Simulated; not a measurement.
# Calculated records

**BePd (Pm-3m): the cell at rest**

The structure is cubic, space group Pm-3m (No. 221). The conventional cell has a = 2.798 Å, b = 2.798 Å, c = 2.798 Å, α = 90.00°, β = 90.00°, γ = 90.00°. Be has 8 Pd at 2.42 Å nearest. Nearest to Pd lie 8 Be at 2.42 Å. Farther neighbours are not listed.

```xyz
2
Lattice="2.7976 0.0000 0.0000 0.0000 2.7976 0.0000 0.0000 0.0000 2.7976" Properties=species:S:1:pos:R:3 pbc="T T T"
Be    0.0000    0.0000    0.0000
Pd    1.3988    1.3988    1.3988
```

```
method                                       : DFT PBEsol, scalar-relativistic, plane waves, PAW
program                                      : unnamed code
settings of one run                          : cutoff 420 eV, 16×16×16 k-mesh, Methfessel-Paxton occupations, smearing width 0.15 eV
cost                                         : 3 runs, 5.6 s in all on 4 threads of Arm Neoverse V1, shared host (the runs of this entry)
space group after relaxation (within 0.01 Å) : Pm-3m
lattice constant a                           : 2.798 Å
lattice constant b                           : 2.798 Å
lattice constant c                           : 2.798 Å
volume per atom                              : 10.9 Å³
```

The forces vanish by symmetry and the pressure is -0.003 GPa, within the tolerances set. The cell now holds 10.95 Å³/atom. The relaxation keeps the symmetry of its start, so it says nothing on stability against lower symmetry.

[Logs are printed without paths, hosts, clocks, repeated set-up lines and the standing remarks that a program may print on its own settings, such as how far it seeks lower states.]

[Hosts, paths, dates, database ids (printed as entryN), source tags and the programs' standing remarks are cut or masked in the printed files.]
